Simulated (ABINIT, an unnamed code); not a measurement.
CdWO4 (P2/c), treated twice.

```xyz
12
Lattice="5.0400 0.0000 0.0000 0.0000 5.8701 0.0000 -0.1310 0.0000 5.0824" Properties=species:S:1:pos:R:3 pbc="T T T"
Cd    2.4873    4.0932    1.2706
Cd    2.4218    1.7769    3.8118
W    -0.0327    1.0481    1.2706
W    -0.0982    4.8220    3.8118
O     0.8926    0.5606    4.8303
O     3.9510    0.5606    2.7933
O     4.0164    5.3095    0.2521
O     0.9581    5.3095    2.2891
O     1.1694    2.1737    1.9511
O     3.8051    2.1737    0.5901
O     3.7396    3.6964    3.1313
O     1.1039    3.6964    4.4923
```

The cell and positions come from the Crystallography Open Database and are kept as given unless a step says otherwise. Spin-orbit coupling is left out unless a run names it.

The first (ABINIT, G0W0 on LDA, norm-conserving files, 2×2×2 mesh, 139 bands, screening to 98 eV, Godby-Needs plasmon pole) moved the gap on the mesh from 3.00 eV to 5.00 eV.

**Question.** What gap does the second give (unnamed code, G0W0 on LDA, norm-conserving files, 2×2×2 mesh, 139 bands, screening to 97.96 eV, Godby-Needs plasmon pole)?

5.05 eV, that is +0.05 eV from the first. The unnamed code solves the quasiparticle equation, where the first program linearises it; linearised, the unnamed code gives 5.066 eV. The starting gaps are 2.998 eV and 2.997 eV, so the corrections differ by +0.049 eV. No run here separates the causes.

In the G0W0 run levels were corrected at 2 k points alone, so a gap called «on the mesh» is the least over those, and an edge elsewhere would be missed.

The 2×2×2 mesh is coarse for this cell (its supercell is 10 Å along the shortest edge). The RPA ε∞ on it, from the LDA start, is 4.66, 4.94 and 5.14; such meshes misread the long-range screening, most where the gap is narrow.

Wall times in the study that this comes from, which may hold more runs than are used here (LDA, CdWO4, 12 atoms), on shared hosts:

| program | run | k-mesh | cutoff | bands | empty bands | screening cutoff | frequencies | hardware | wall time |
| --- | --- | --- | --- | --- | --- | --- | --- | --- | --- |
| unnamed code | G0W0 | 2×2×2 | 1278.9 eV | – | 81 | 98 eV | plasmon pole | 4 threads of Intel Xeon Platinum 8488C (Sapphire Rapids) | 25 s |

Each time is that of one step. Some steps read the files of earlier runs, which need not all be listed here.

[Paths, hosts, dates, memory and timing lines, banners, echoed tables and standing remarks are left out of the program output.]

[Logs are printed without paths, hosts, clocks, repeated set-up lines and the standing remarks that a program may print on its own settings, such as how far it seeks lower states.]

[Runs of the session that timed out or met a known fault of the program may be left out.]

[Hosts, paths, dates, database ids (printed as entryN), source tags and the programs' standing remarks are cut or masked in the printed files.]

[G0W0 gaps are taken among the corrected bands and points alone; a level outside them can change the order at an edge.]

[Where the unnamed code stands beside ABINIT at settings called matched, ABINIT's density can come from a denser mesh and the files from another edition; pairs whose starting gaps differed by over 0.03 eV were left out, so agreement reads better than it is.]
